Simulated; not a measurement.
# Direct or indirect: BeSe (F-43m)

```cif
data_structure
_symmetry_space_group_name_H-M 'P 1'
_symmetry_Int_Tables_number 1
_cell_length_a 3.5850
_cell_length_b 3.5850
_cell_length_c 3.5850
_cell_angle_alpha 60.000
_cell_angle_beta 60.000
_cell_angle_gamma 60.000
_cell_volume 32.58
loop_
_atom_site_label
_atom_site_type_symbol
_atom_site_fract_x
_atom_site_fract_y
_atom_site_fract_z
_atom_site_occupancy
Se1 Se 0.75000 0.75000 0.75000 1
Be1 Be 0.00000 0.00000 0.00000 1
```

Method: PBE, independent particles, without spin-orbit coupling, line width 0.15 eV (Gaussian). The band structure gives a fundamental gap of 2.54 eV. The spectrum of vertical transitions near the edge:

| E (eV) | Im ε, E ∥ xyz |
| --- | --- |
| 2.04 | 0.00 |
| 2.22 | 0.00 |
| 2.40 | 0.00 |
| 2.58 | 0.00 |
| 2.76 | 0.00 |
| 2.94 | 0.00 |
| 3.12 | 0.00 |
| 3.30 | 0.00 |
| 3.48 | 0.00 |
| 3.66 | 0.00 |
| 3.84 | 0.00 |
| 4.02 | 0.00 |
| 4.20 | 0.00 |
| 4.38 | 0.00 |
| 4.56 | 0.07 |
| 4.74 | 0.89 |
| 4.92 | 2.74 |
| 5.10 | 4.84 |
| 5.28 | 7.30 |
| 5.46 | 11.40 |
| 5.64 | 15.18 |
| 5.82 | 16.85 |

Q: Is the gap direct or indirect, and about where do vertical transitions set in?

A: Indirect, by the band path, whose least direct gap is 4.69 eV. The curves fit this: they stay near zero above 2.54 eV and rise only from about 4.7 eV, though a forbidden direct transition would look alike. Lines are broadened by 0.15 eV, which spreads the edge, and phonons, which would give weak absorption from the fundamental gap up, are left out.

Wall times of the underlying runs (PBE, BeSe, 2 atoms, k-mesh 8×8×8, cutoff 420 eV), all on 4 threads of Arm Neoverse V1, shared host:

| run | dense mesh | wall time |
| --- | --- | --- |
| SCF and bands | – | 1.1 s |
| SCF and optical response | 10×10×10 | 6.6 s |

[Logs are printed without paths, hosts, clocks, repeated set-up lines and the standing remarks that a program may print on its own settings, such as how far it seeks lower states.]
